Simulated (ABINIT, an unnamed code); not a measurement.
# Rhodium: heat capacity C_V against temperature, fitted and tested on a withheld row

The database entry behind the starting cell differs from later determinations by our own check (an axis about 0.2 % short against later determinations), so it need not match the best structure at ambient conditions.

System: Rhodium, 1 Rh in the cell, space group Fm-3m. Cell as run: a = 2.711, b = 2.711, c = 2.711 Å, angles 60.0, 60.0, 60.0°, 1 atoms.

Method: DFT PBE, scalar-relativistic, plane waves, PseudoDojo norm-conserving pseudopotentials (ABINIT 10.8.3). Settings shared by all rows: cutoff 40 Ha, 12×12×12 k-mesh, nonlocal form Legendre, Gaussian occupations, smearing width 0.01 Ha, 4×4×4 q-mesh, DOS mesh 20×20×20. The base run prints -1.2 GPa, mostly the error of a finite basis; the relaxation, with a smoothed and higher cutoff, had brought the cell to rest. These are harmonic frequencies at zero temperature: anharmonic shifts and linewidths and thermal expansion are left out. Electron-phonon sums were run after this but are left out, since no second program bore their λ out within 30 %; a λ that a log prints is not taken as a result. The cutoff lies under the value recommended for these files.

Harmonic thermodynamic functions per atom, summed over the density of states scaled to three modes an atom; melting is ignored.

The table, with one value held back:

| temperature (K) | heat capacity C_V (J/mol-atom/K) |
| --- | --- |
| 0 | 0.00 |
| 50 | 5.52 |
| 100 | 15.63 |
| 200 | 22.00 |
| 300 | 23.57 |
| 400 | 24.16 |
| 500 | ? |
| 600 | 24.59 |
| 700 | 24.68 |
| 800 | 24.74 |
| 900 | 24.79 |
| 1000 | 24.82 |

**Question.** What heat capacity C_V should the row at temperature = 500 K hold? Fit a suitable law to the other rows.

**Law.** At high temperature the harmonic heat capacity approaches 3R as C_V = 3R (1 − Θ²/20T² + b/T⁴), a parabola in 1/T², with Θ the second-moment Debye temperature. Only rows above 0.85 × 3R are used. In symbols, C_V = c0 + c1 w + c2 w², w = 10⁴/T², with heat capacity C_V in J/mol-atom/K.

**Fit.** Least squares on 8 rows gives c0 = 24.9441, c1 = -12.839 and c2 = 4.251.

| temperature (K) | w | computed | fit | computed − fit |
| --- | --- | --- | --- | --- |
| 200 | 0.25 | 22.00 | 22.000 | 0.000 |
| 300 | 0.11111 | 23.57 | 23.570 | 0.000 |
| 400 | 0.0625 | 24.16 | 24.158 | 0.002 |
| 600 | 0.027778 | 24.59 | 24.591 | -0.001 |
| 700 | 0.020408 | 24.68 | 24.684 | -0.004 |
| 800 | 0.015625 | 24.74 | 24.745 | -0.005 |
| 900 | 0.012346 | 24.79 | 24.786 | 0.004 |
| 1000 | 0.01 | 24.82 | 24.816 | 0.004 |

The intercept, 24.94, stands against 3R = 24.94 J/(mol K). From the linear term, Θ = √(−20 × 10⁴ c1 / c0) = 321 K.

**Prediction.** At temperature = 500 K, w = 0.04, so the law predicts 24.437 J/mol-atom/K. The computed value is 24.44 J/mol-atom/K, within one unit of its last digit of the prediction. The row lies between fitted rows, so this is an interpolation. The miss is of the size of the rounding of the printed values.

Wall times in the study that this comes from, which may hold more runs than are used here (ABINIT, PBE, Rh, 1 atom, k-mesh 12×12×12, cutoff 40 Ha), on shared hosts:

| run | q-mesh | hardware | wall time |
| --- | --- | --- | --- |
| single point | – | 8 MPI ranks of Arm Neoverse V1 | 7.7 s |
| phonons by linear response | 4×4×4 | 8 MPI ranks of Arm Neoverse V1 | 30 min |
| phonon density of states | 4×4×4 | 1 thread of Arm Neoverse V1 | 0.7 s |

Each time is that of one step. Some steps read the files of earlier runs, which need not all be listed here.

[Hosts, paths, dates, database ids (printed as entryN), source tags and the programs' standing remarks are cut or masked in the printed files.]
